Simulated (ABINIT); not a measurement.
An input for ABINIT 10.8.3 (MgF2 (Sellaite)):

```
acell 3*1.0 Angstrom
rprim 
  4.625000000000 0.000000000000 0.000000000000
  0.000000000000 4.625000000000 0.000000000000
  0.000000000000 0.000000000000 3.052000000000
ntypat 2
znucl 12 9
natom 6
typat 1 1 2 2 2 2
xred 
  0.000000000000 0.000000000000 0.000000000000
  0.500000000000 0.500000000000 0.500000000000
  0.303000000000 0.303000000000 0.000000000000
  0.197000000000 0.803000000000 0.500000000000
  0.697000000000 0.697000000000 0.000000000000
  0.803000000000 0.197000000000 0.500000000000
pp_dirpath "pseudos"
pseudos "Mg.upf, F.upf"
ecut 38
ngkpt 4 4 4
nshiftk 1
shiftk 0 0 0
kptopt 1
chksymbreak 0
istwfk *1
occopt 1
irdwfk 1
optdriver 3
nband 218
ecuteps 7
inclvkb 2
awtr 1
symchi 1
indata_prefix "in"
outdata_prefix "out"
tmpdata_prefix "tmp"
```

```sh
OMP_NUM_THREADS=1 mpirun -n 8 abinit run.abi > log
```

Question: How long will it take on 8 MPI ranks of Arm Neoverse N1, host not shared, and how much memory?

It took 9.3 min; on shared hardware allow 4.6 min to 19 min. Peak host memory was 4.6 GiB.

[Paths, hosts, dates, memory and timing lines, banners, echoed tables and standing remarks are left out of the program output.]

[Logs are printed without paths, hosts, clocks, repeated set-up lines and the standing remarks that a program may print on its own settings, such as how far it seeks lower states.]

[Runs of the session that timed out or met a known fault of the program may be left out.]

[Hosts, paths, dates, database ids (printed as entryN), source tags and the programs' standing remarks are cut or masked in the printed files.]

[G0W0 gaps are taken among the corrected bands and points alone; a level outside them can change the order at an edge.]

[Where the unnamed code stands beside ABINIT at settings called matched, ABINIT's density can come from a denser mesh and the files from another edition; pairs whose starting gaps differed by over 0.03 eV were left out, so agreement reads better than it is.]
